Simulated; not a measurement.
# Preparing CaF2 (Fm-3m) as a host crystal

Aim: the runs on the perfect crystal CaF2 (Fm-3m) that a defect calculation needs first.

Method: plane-wave PAW DFT, PBE; relaxation of the defect-free supercell in its symmetry; PAW set soft_1, in the first sound run; inputs show where later runs differ.

## (1) Set-up

The cell holds 48 atoms: 16 Ca and 32 F. Its edges and angles: a = 9.547 Å, b = 9.547 Å, c = 9.547 Å, α = 109.5°, β = 109.5°, γ = 109.5°.

## (2) Defect free supercell relaxed in its symmetry

This cell, the one that will hold the defects, is built from the relaxed host. Symmetry fixes every atom, so this run gives the energy of the symmetric cell at the supercell's k-points, the reference for the test of stability.

pristine.symmetric/input.yaml

```yaml
crystal:
  lattice:
    - [-5.5118242108, 5.5118242108, 5.5118242108]
    - [5.5118242108, -5.5118242108, 5.5118242108]
    - [5.5118242108, 5.5118242108, -5.5118242108]
  atoms:
    - { symbol: Ca, position: [0.0, 0.0, 0.0] }
    - { symbol: Ca, position: [0.0, 0.25, 0.75] }
    - { symbol: Ca, position: [0.0, 0.5, 0.5] }
    - { symbol: Ca, position: [0.0, 0.75, 0.25] }
    - { symbol: Ca, position: [0.25, 0.0, 0.75] }
    - { symbol: Ca, position: [0.25, 0.25, 0.5] }
    - { symbol: Ca, position: [0.25, 0.5, 0.25] }
    - { symbol: Ca, position: [0.25, 0.75, 0.0] }
    - { symbol: Ca, position: [0.5, 0.0, 0.5] }
    - { symbol: Ca, position: [0.5, 0.25, 0.25] }
    - { symbol: Ca, position: [0.5, 0.5, 0.0] }
    - { symbol: Ca, position: [0.5, 0.75, 0.75] }
    - { symbol: Ca, position: [0.75, 0.0, 0.25] }
    - { symbol: Ca, position: [0.75, 0.25, 0.0] }
    - { symbol: Ca, position: [0.75, 0.5, 0.75] }
    - { symbol: Ca, position: [0.75, 0.75, 0.5] }
    - { symbol: F, position: [0.0, 0.0, 0.25] }
    - { symbol: F, position: [0.0, 0.25, 0.0] }
    - { symbol: F, position: [0.0, 0.5, 0.75] }
    - { symbol: F, position: [0.0, 0.75, 0.5] }
    - { symbol: F, position: [0.25, 0.0, 0.0] }
    - { symbol: F, position: [0.25, 0.25, 0.75] }
    - { symbol: F, position: [0.25, 0.5, 0.5] }
    - { symbol: F, position: [0.25, 0.75, 0.25] }
    - { symbol: F, position: [0.5, 0.0, 0.75] }
    - { symbol: F, position: [0.5, 0.25, 0.5] }
    - { symbol: F, position: [0.5, 0.5, 0.25] }
    - { symbol: F, position: [0.5, 0.75, 0.0] }
    - { symbol: F, position: [0.75, 0.0, 0.5] }
    - { symbol: F, position: [0.75, 0.25, 0.25] }
    - { symbol: F, position: [0.75, 0.5, 0.0] }
    - { symbol: F, position: [0.75, 0.75, 0.75] }
    - { symbol: F, position: [0.0, 0.0, 0.75] }
    - { symbol: F, position: [0.0, 0.25, 0.5] }
    - { symbol: F, position: [0.0, 0.5, 0.25] }
    - { symbol: F, position: [0.0, 0.75, 0.0] }
    - { symbol: F, position: [0.25, 0.0, 0.5] }
    - { symbol: F, position: [0.25, 0.25, 0.25] }
    - { symbol: F, position: [0.25, 0.5, 0.0] }
    - { symbol: F, position: [0.25, 0.75, 0.75] }
    - { symbol: F, position: [0.5, 0.0, 0.25] }
    - { symbol: F, position: [0.5, 0.25, 0.0] }
    - { symbol: F, position: [0.5, 0.5, 0.75] }
    - { symbol: F, position: [0.5, 0.75, 0.5] }
    - { symbol: F, position: [0.75, 0.0, 0.0] }
    - { symbol: F, position: [0.75, 0.25, 0.75] }
    - { symbol: F, position: [0.75, 0.5, 0.5] }
    - { symbol: F, position: [0.75, 0.75, 0.25] }
basis:
  ecutwfc: 420
  xc_grid: 2
hamiltonian:
  xc: pbe
  pseudopotentials: { kind: paw, paw: { folder: soft_1 } }
kpoints:
  mp_grid: { grid: [1, 1, 1] }
scf:
  occupations: { method: fermi_dirac, width: 0.01 }
  max_iter: 100
  lower_state_search: "off"
output:
  forces: true
relax:
  f_tol: 0.015
  max_steps: 60
  escape_saddle: false
checkpoint:
  write: "../pristine.symmetric.run"
  compress: false
  write_wavefunctions: false
  write_every: 100000
```

Command:

```sh
dft run input.yaml --threads 8 --pin off --max-ram 17899MiB --backend cpu --events-out ev --progress --plain --runs-dir out
```

Numbers of over 12 decimals in the logs are rounded to 6 here.

Output:

```text
[... repeated set-up lines and file paths are left out, and long positions are rounded to six places ...]
Engine: dft, x86_64-unknown-linux-gnu
Pseudopotentials: kind: paw
Pseudopotential: Ca, paw, valence charge 10, recommended cutoff 420 eV (normal), soft_1/Ca.paw
Pseudopotential: F, paw, valence charge 7, recommended cutoff 420 eV (normal), soft_1/F.paw
Functional definition: PBE
  parameter kappa = 0.804
  parameter beta = 0.066725
  exchange = pbe_x(kappa = kappa, mu = beta*pi^2/3)
  correlation = pbe_c(beta = beta)
Crystal: 48 atoms, lattice volume = 669.801 Å³
Basis set: ecut = 420 eV, 13067 PW (Γ), exchange–correlation on 128×128×128 points (8 copies of the dense FFT grid, shifted against one another)
Bands: 240, of which v1, the nominal top of the filled ones, is band 192 counted from 1 (191 counted from 0)
Symmetry: 768 space group operations
Space group: Fm-3m (ITA 225), of the structure as read, at distance tolerance 8.7e-5 Å
k-points: 1
Non-local potential: Ca, projectors of the file, l = 0: 3, l = 1: 2, l = 2: 2
Non-local potential: F, projectors of the file, l = 0: 2, l = 1: 2, l = 2: 1
PAW form: soft (Blöchl's): semilocal exchange-correlation on the pseudo side does not see the compensation charge
PAW one-centre angular grid: Ca, 110 points (default); XC on 64 Gauss nodes
PAW one-centre angular grid: F, 110 points (default); XC on 64 Gauss nodes
Initial density: superposition of atomic densities (chi_scale 0.1, normalization cell, long waves kept (reshape's long-wave potential 0.00 eV rms))
Initial wavefunctions: pseudopotential atomic-orbital guess
Functional: x = pbe(κ = 0.804, μ = 0.219515), c = pbe(β = 0.066725)
SCF iter   1: F=—  HF=-55084.711967 eV  |F-HF|=—  |Δ(HF+E_count)|=         —  Δρ=1.58e-1  dr2=1.64e2  ethr=3.10e-3  ⟨swp⟩=12.0  Hψ=1291  notcnv=0
preconditioner: auto → Resta (q_TF=auto, 2.487 Å⁻¹)  ε∞=4.1  [insulator: Δε(μ)=4.106 eV  Ē_g=15.412 eV  σ=0.010 eV  W_gap=1.00  n_scr=176 (ndim 8)  ℏωp=26.9 eV  f_vac=0.000  D(μ)=0.00/eV (n_scr^D=0)  ε∞_Penn≈4.1]
SCF iter   2: F=—  HF=-55042.437765 eV  |F-HF|=—  |Δ(HF+E_count)|=    4.23e1  Δρ=6.21e-2  dr2=1.92e1  ethr=3.10e-3  ⟨swp⟩=5.0  Hψ=578  notcnv=0  defer=44
SCF iter   3: F=—  HF=-55038.029525 eV  |F-HF|=—  |Δ(HF+E_count)|=    4.41e0  Δρ=2.12e-2  dr2=4.99e0  ethr=3.10e-3  ⟨swp⟩=2.0  Hψ=456  notcnv=0  defer=44
SCF iter   4: F=—  HF=-55036.908980 eV  |F-HF|=—  |Δ(HF+E_count)|=    1.12e0  Δρ=7.27e-3  dr2=6.84e-1  ethr=1.30e-3  ⟨swp⟩=3.0  Hψ=395  notcnv=0  defer=44
SCF iter   5: F=—  HF=-55036.922278 eV  |F-HF|=—  |Δ(HF+E_count)|=   1.33e-2  Δρ=1.35e-3  dr2=2.05e-2  ethr=1.78e-4  ⟨swp⟩=3.0  Hψ=393  notcnv=0  defer=44
SCF iter   6: F=—  HF=-55036.963864 eV  |F-HF|=—  |Δ(HF+E_count)|=   4.16e-2  Δρ=3.27e-4  dr2=8.80e-4  ethr=5.34e-6  ⟨swp⟩=4.0  Hψ=303  notcnv=0  defer=44
SCF iter   7: F=—  HF=-55036.967224 eV  |F-HF|=—  |Δ(HF+E_count)|=   3.36e-3  Δρ=5.77e-5  dr2=1.75e-5  ethr=2.29e-7  ⟨swp⟩=3.0  Hψ=379  notcnv=0  defer=44
SCF iter   8: F=—  HF=-55036.968818 eV  |F-HF|=—  |Δ(HF+E_count)|=   1.59e-3  Δρ=1.22e-5  dr2=7.68e-7  ethr=4.56e-9  ⟨swp⟩=2.0  Hψ=420  notcnv=0  defer=44
SCF iter   9: F=-55036.968820 eV  HF=-55036.968820 eV  |F-HF|=2.14e-8  |Δ(HF+E_count)|=   1.45e-6  Δρ=1.33e-6  dr2=9.11e-9  ethr=2.60e-11  ⟨swp⟩=4.0  Hψ=709  notcnv=0
SCF 1 converged in 9 iterations: F = -55036.968820 eV  dr2 = 9.11e-9
  greatest PAW one-centre occupation: 0.995 electrons in one spin orbital (limit 2), on the Ca atom at site 15 (counted from 0), in its partial waves of l = 0
relax step   1: F+E_penalty+E_count = -55036.96881989 eV  Δ(F+E_penalty+E_count) = +0.000e0 eV  max|allowed force component| = 5.930e-25 eV/Å  Δτ_max = 0.0000 Å  (9 SCF iters, accepted)
NSCF: frozen V_eff on 1 k-points
the band table was solved once a step of the walk had ended and its energy, with any forces and stress, was formed, with the checks that follow a solve (1070 applications of the Hamiltonian). They found nothing against the state; [...]
SCF converged after 9 iterations
Free energy (F): -55036.968820 eV
Harris-Foulkes:  -55036.968820 eV  (|F-HF|=2.14e-8)
Internal energy: -55036.968820 eV  (E = F + TS)
E sigma→0 (E₀):  -55036.968820 eV
Fermi energy:    6.654415 eV
--- Per-component energies (eV) ---
  E_band       = -3085.793762
  E_kinetic    = 10419.208372
  E_local      = -29173.225163  (includes V_loc(G=0)·N_el)
  E_nonlocal   = 4227.130594
  E_hartree    = 10335.201484
  E_xc         = -4542.134801
  E_vxc        = -5741.170053  (∫ρ·V_xc dr)
  E_paw        = -20405.166730  (= ΣΔE_a)
  E_vpaw       = -3488.148641  (= ΣTr[D̂ρ^β])
  E_aug_tail   = 0.022353  (compensation charges beyond the density's cutoff)
  E_ewald      = -25898.004929
  E_smearing   = -0.000000  (= −TS)
  E_closure    = 0.000000  (closes the sum)
  Σ components = -55036.968820   (vs F -55036.968820, Δ=0.00e0)
--- Forces (eV/Å), atoms counted from 1 ---
  atom   1  Ca     0.00000000    -0.00000000    -0.00000000
  atom   2  Ca     0.00000000     0.00000000    -0.00000000
  atom   3  Ca    -0.00000000    -0.00000000    -0.00000000
  atom   4  Ca    -0.00000000    -0.00000000    -0.00000000
  atom   5  Ca    -0.00000000     0.00000000    -0.00000000
  atom   6  Ca     0.00000000     0.00000000    -0.00000000
  atom   7  Ca    -0.00000000     0.00000000    -0.00000000
  atom   8  Ca     0.00000000    -0.00000000    -0.00000000
  atom   9  Ca    -0.00000000     0.00000000     0.00000000
  atom  10  Ca    -0.00000000    -0.00000000     0.00000000
  atom  11  Ca    -0.00000000    -0.00000000     0.00000000
  atom  12  Ca    -0.00000000     0.00000000     0.00000000
  atom  13  Ca     0.00000000     0.00000000     0.00000000
  atom  14  Ca     0.00000000     0.00000000     0.00000000
  atom  15  Ca     0.00000000    -0.00000000    -0.00000000
  atom  16  Ca     0.00000000    -0.00000000    -0.00000000
  atom  17  F      0.00000000     0.00000000    -0.00000000
  atom  18  F      0.00000000    -0.00000000    -0.00000000
  atom  19  F     -0.00000000    -0.00000000    -0.00000000
  atom  20  F      0.00000000    -0.00000000    -0.00000000
  atom  21  F      0.00000000    -0.00000000     0.00000000
  atom  22  F      0.00000000    -0.00000000     0.00000000
  atom  23  F      0.00000000    -0.00000000     0.00000000
  atom  24  F      0.00000000    -0.00000000    -0.00000000
  atom  25  F      0.00000000    -0.00000000    -0.00000000
  atom  26  F      0.00000000    -0.00000000    -0.00000000
  atom  27  F      0.00000000    -0.00000000    -0.00000000
  atom  28  F      0.00000000    -0.00000000    -0.00000000
  atom  29  F      0.00000000     0.00000000     0.00000000
  atom  30  F      0.00000000    -0.00000000    -0.00000000
  atom  31  F      0.00000000     0.00000000    -0.00000000
  atom  32  F      0.00000000    -0.00000000     0.00000000
  atom  33  F      0.00000000     0.00000000    -0.00000000
  atom  34  F      0.00000000     0.00000000     0.00000000
  atom  35  F     -0.00000000     0.00000000     0.00000000
  atom  36  F      0.00000000     0.00000000     0.00000000
  atom  37  F      0.00000000     0.00000000     0.00000000
  atom  38  F      0.00000000     0.00000000     0.00000000
  atom  39  F      0.00000000     0.00000000     0.00000000
  atom  40  F      0.00000000     0.00000000     0.00000000
  atom  41  F      0.00000000     0.00000000     0.00000000
  atom  42  F      0.00000000     0.00000000    -0.00000000
  atom  43  F      0.00000000     0.00000000    -0.00000000
  atom  44  F      0.00000000     0.00000000    -0.00000000
  atom  45  F      0.00000000     0.00000000     0.00000000
  atom  46  F      0.00000000     0.00000000     0.00000000
  atom  47  F      0.00000000     0.00000000     0.00000000
  atom  48  F      0.00000000     0.00000000     0.00000000
  max |Σ_I F_I| component: 1.80e-24 eV/Å
--- Band table (eV) ---
  k-point 0: bands = ["-33.0952", "-33.0668", "-33.0668", "-33.0668", [... 232 left out ...] "12.8238", "13.0039", "13.0039", "13.0039"]
--- Relaxed structure (1 steps of the walk, 1 accepted, 0 SCFs on fresh bases) ---
  F+E_penalty+E_count = -55036.96881989 eV   max|allowed force component| = 5.930e-25 eV/Å
  atoms:
    - { symbol: Ca, position: [0.0, 0.0, 0.0] }
    - { symbol: Ca, position: [0.0, 0.25, 0.75] }
    - { symbol: Ca, position: [0.0, 0.5, 0.5] }
    - { symbol: Ca, position: [0.0, 0.75, 0.25] }
    - { symbol: Ca, position: [0.25, 0.0, 0.75] }
    - { symbol: Ca, position: [0.25, 0.25, 0.5] }
    - { symbol: Ca, position: [0.25, 0.5, 0.25] }
    - { symbol: Ca, position: [0.25, 0.75, 0.0] }
    - { symbol: Ca, position: [0.5, 0.0, 0.5] }
    - { symbol: Ca, position: [0.5, 0.25, 0.25] }
    - { symbol: Ca, position: [0.5, 0.5, 0.0] }
    - { symbol: Ca, position: [0.5, 0.75, 0.75] }
    - { symbol: Ca, position: [0.75, 0.0, 0.25] }
    - { symbol: Ca, position: [0.75, 0.25, 0.0] }
    - { symbol: Ca, position: [0.75, 0.5, 0.75] }
    - { symbol: Ca, position: [0.75, 0.75, 0.5] }
    - { symbol: F, position: [0.0, 0.0, 0.25] }
    - { symbol: F, position: [0.0, 0.25, 0.0] }
    - { symbol: F, position: [0.0, 0.5, 0.75] }
    - { symbol: F, position: [0.0, 0.75, 0.5] }
    - { symbol: F, position: [0.25, 0.0, 0.0] }
    - { symbol: F, position: [0.25, 0.25, 0.75] }
    - { symbol: F, position: [0.25, 0.5, 0.5] }
    - { symbol: F, position: [0.25, 0.75, 0.25] }
    - { symbol: F, position: [0.5, 0.0, 0.75] }
    - { symbol: F, position: [0.5, 0.25, 0.5] }
    - { symbol: F, position: [0.5, 0.5, 0.25] }
    - { symbol: F, position: [0.5, 0.75, 0.0] }
    - { symbol: F, position: [0.75, 0.0, 0.5] }
    - { symbol: F, position: [0.75, 0.25, 0.25] }
    - { symbol: F, position: [0.75, 0.5, 0.0] }
    - { symbol: F, position: [0.75, 0.75, 0.75] }
    - { symbol: F, position: [0.0, 0.0, 0.75] }
    - { symbol: F, position: [0.0, 0.25, 0.5] }
    - { symbol: F, position: [0.0, 0.5, 0.25] }
    - { symbol: F, position: [0.0, 0.75, 0.0] }
    - { symbol: F, position: [0.25, 0.0, 0.5] }
    - { symbol: F, position: [0.25, 0.25, 0.25] }
    - { symbol: F, position: [0.25, 0.5, 0.0] }
    - { symbol: F, position: [0.25, 0.75, 0.75] }
    - { symbol: F, position: [0.5, 0.0, 0.25] }
    - { symbol: F, position: [0.5, 0.25, 0.0] }
    - { symbol: F, position: [0.5, 0.5, 0.75] }
    - { symbol: F, position: [0.5, 0.75, 0.5] }
    - { symbol: F, position: [0.75, 0.0, 0.0] }
    - { symbol: F, position: [0.75, 0.25, 0.75] }
    - { symbol: F, position: [0.75, 0.5, 0.5] }
    - { symbol: F, position: [0.75, 0.75, 0.25] }
```

Run time: 4 s. Hardware: 8 threads of AMD EPYC 7B13 (Zen 3), shared host; peak memory 0.88 GiB; 18 s of CPU time.

The forces vanish from the start, and no atom moves.

(Part 1 of 2 ends here.)

[Logs are printed without paths, hosts, clocks, repeated set-up lines and the standing remarks that a program may print on its own settings, such as how far it seeks lower states.]

[Hosts, paths, dates, database ids (printed as entryN), source tags and the programs' standing remarks are cut or masked in the printed files.]

[Runs of the host that timed out are not shown.]

[For some hosts the program warned that the k-mesh of the response run may be too coarse for force constants and the static dielectric constant; such warnings are not always shown.]
